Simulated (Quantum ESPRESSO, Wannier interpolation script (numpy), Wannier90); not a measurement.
# Mo: spin Hall conductivity from Wannier functions, part 3 of 3

How well does Mo turn a charge current into a spin current?

Quantum ESPRESSO and Wannier90; PBE, plane waves, spinors with spin–orbit coupling; Wannier interpolation.

So far. Step 8 (Berry-phase sums): The model follows the run's bands within 1.5 eV of the Fermi energy to 9.4 meV r.m.s. and 43 meV at worst, inside the 50 and 400 meV that were set as limits. Step 8 (Berry-phase sums): On the meshes from coarse to fine the spin Hall component z:xy at 300 K reads -260, -262 and -263 (hbar/e) S/cm. The last step changes it by under 1 %, so at the Fermi energy the sum has settled for this model.

### Step 9. Spin Hall conductivity by postw90

Level of this step: PBE plane-wave DFT on spinors with spin-orbit coupling, PseudoDojo norm-conserving fully relativistic potentials; Wannier interpolation, rigid bands, intrinsic parts (Wannier90).

postw90 gives one component by its own formula, as a check of size and sign.

Contents of w.win:

```
(the same file with)
berry = true
berry_task = shc
shc_method = qiao
berry_kmesh = 30 30 30
shc_alpha = 1
shc_beta = 2
shc_gamma = 3
kubo_adpt_smr = false
kubo_smr_fixed_en_width = 0.02
fermi_energy_min = 20.4331
fermi_energy_max = 22.4331
fermi_energy_step = 0.1
```

Launch:

```bash
$ OMP_NUM_THREADS=1 mpirun -n 4 postw90.x w > shc.out
```

The log of the run:

```text
[excerpt: banners, tables of k-points and intermediate centres left out]
                                    SYSTEM
                                    ------
                              Lattice Vectors (Ang)
                    a_1    -1.573415   1.573415   1.573415
                    a_2     1.573415  -1.573415   1.573415
                    a_3     1.573415   1.573415  -1.573415
                   Unit Cell Volume:      15.58080  (Ang^3)
                        Reciprocal-Space Vectors (Ang^-1)
                    b_1    -0.000000   1.996671   1.996671
                    b_2     1.996671  -0.000000   1.996671
                    b_3     1.996671   1.996671   0.000000
 *----------------------------------------------------------------------------*
 |   Site       Fractional Coordinate          Cartesian Coordinate (Ang)     |
 +----------------------------------------------------------------------------+
 | mo   1   0.00000   0.00000   0.00000   |    0.00000   0.00000   0.00000    |
 *----------------------------------------------------------------------------*
 *-------------------------------- POSTW90 -----------------------------------*
 |  Number of Wannier Functions               :                18             |
 |  Number of electrons per state             :                 1             |
 |  Scissor shift applied to conduction bands :             0.000             |
 |  Number of valence bands                   :       not defined             |
 |  Fermi energy     :      21 steps from   20.433 to   22.433 eV             |
 |  Output verbosity (1=low, 5=high)          :                 1             |
 |  Timing Level (1=low, 5=high)              :                 1             |
 |  Optimisation (0=memory, 3=speed)          :                 3             |
[... cut ...]
 +----------------------------------------------------------------------------+
 | Completeness relation is fully satisfied [Eq. (B1), PRB 56, 12847 (1997)]  |
 +----------------------------------------------------------------------------+
 |                  b_k Vectors (Ang^-1) and Weights (Ang^2)                  |
 |                  ----------------------------------------                  |
 |            No.         b_k(x)      b_k(y)      b_k(z)        w_b           |
 |            ---        --------------------------------     --------        |
 +----------------------------------------------------------------------------+
 |                           b_k Directions (Ang^-1)                          |
 |                           -----------------------                          |
 |            No.           x           y           z                         |
 |            ---        --------------------------------                     |
 +----------------------------------------------------------------------------+
 Reading restart information from file w.chk :
 written on   at 21:44:36 ... done
 Reading overlaps from w.mmn in get_AA_R
 Reading spin matrices from w.spn in get_SS_R : Created
 Reading spin matrices from w.spn in get_SHC_R : Created
 Reading overlaps from w.mmn in get_SHC_R
 Properties calculated in module  b e r r y
   * Spin Hall Conductivity
     Qiao's SHC (Phys.Rev.B 98.214402)
     Fermi energy scan
 Calculation started
 Interpolation grid: 30 30 30
 Using fixed smearing
       fixed smearing width    0.020 eV
 Output data files related to Spin Hall conductivity:
   * w-shc-fermiscan.dat
 All done: postw90 exiting
```

Hardware: 4 MPI ranks of Intel Xeon 6975P-C (Granite Rapids), shared host.

T = 0 K, mesh [30, 30, 30]. Table of spin Hall conductivity, z:xy by shift of the Fermi energy, zero at the Fermi energy typed for the model:

```
shift of the Fermi energy (eV)  spin Hall conductivity, z:xy ((hbar/e) S/cm)
                        -1.000                                          -396
                        -0.900                                          -399
                        -0.800                                          -331
                        -0.700                                          -395
                        -0.600                                          -324
                        -0.500                                          -308
                        -0.400                                          -243
                        -0.300                                          -180
                        -0.200                                          -326
                        -0.100                                          -276
                         0.000                                          -268
                         0.100                                          -222
                         0.200                                          -186
                         0.300                                          -268
                         0.400                                          -311
                         0.500                                          -254
                         0.600                                          -214
                         0.700                                          -175
                         0.800                                          -144
                         0.900                                          -129
                         1.000                                          -351
```

The scan is centred on the Fermi energy typed for the model. At zero temperature and on this coarse mesh it is a rough check: at zero shift it gives -268, and the dense sum at 300 K gave -263 for this component, at a Fermi energy moved by +50 meV.

### Step 10. A check by hand

The volume an atom is 15.58 Å³, and its cube root, d = 2.50 Å, serves as a length scale. One conductance quantum over that length gives (e²/h)/d = 3.874×10⁻⁵ S / 2.50×10⁻⁸ cm = 1550 S/cm. The computed -263 (ħ/e) × S/cm is -0.17 of that. For a sample with a resistivity of 50 μΩ cm (σ = 2×10⁴ S/cm, a value assumed for the example) the spin Hall angle, θ = (2e/ħ) σ_s/σ, would be 2 × -263/20000 = -2.6 %; authors who leave out the factor 2 quote half of that.

### Step 11. Results

```
spin Hall conductivity z:xy (spin:current,field) at 300 K : -263 (hbar/e) S/cm
Wannier functions                                         : 18, miss along the path 9.4 meV r.m.s. near the Fermi energy
```

The spin Hall conductivity z:xy is -263 (hbar/e) S/cm. Along the transition series the intrinsic spin Hall conductivity tends to be negative up to about seven s and d electrons an atom and positive beyond, following the sign of L·S. This crystal has 6, and its sign follows the trend. Only the intrinsic part is computed; wherever there are carriers, scattering adds side-jump and skew parts of either sign.

[Logs and program files are shortened in this print: banners, set-up blocks, solver, clock and traceback lines can be left out without a mark of their own.]

[Logs are printed without paths, hosts, clocks, repeated set-up lines and the standing remarks that a program may print on its own settings, such as how far it seeks lower states.]

[Hosts, paths, dates, database ids (printed as entryN), source tags and the programs' standing remarks are cut or masked in the printed files.]

[Where a cell is said to come from a database of computed structures, the database is the Materials Project.]

[Lattice constants of own cells that a recipe calls measured were typed without a cited source.]

[This study's Quantum ESPRESSO runs used version 7.5.]
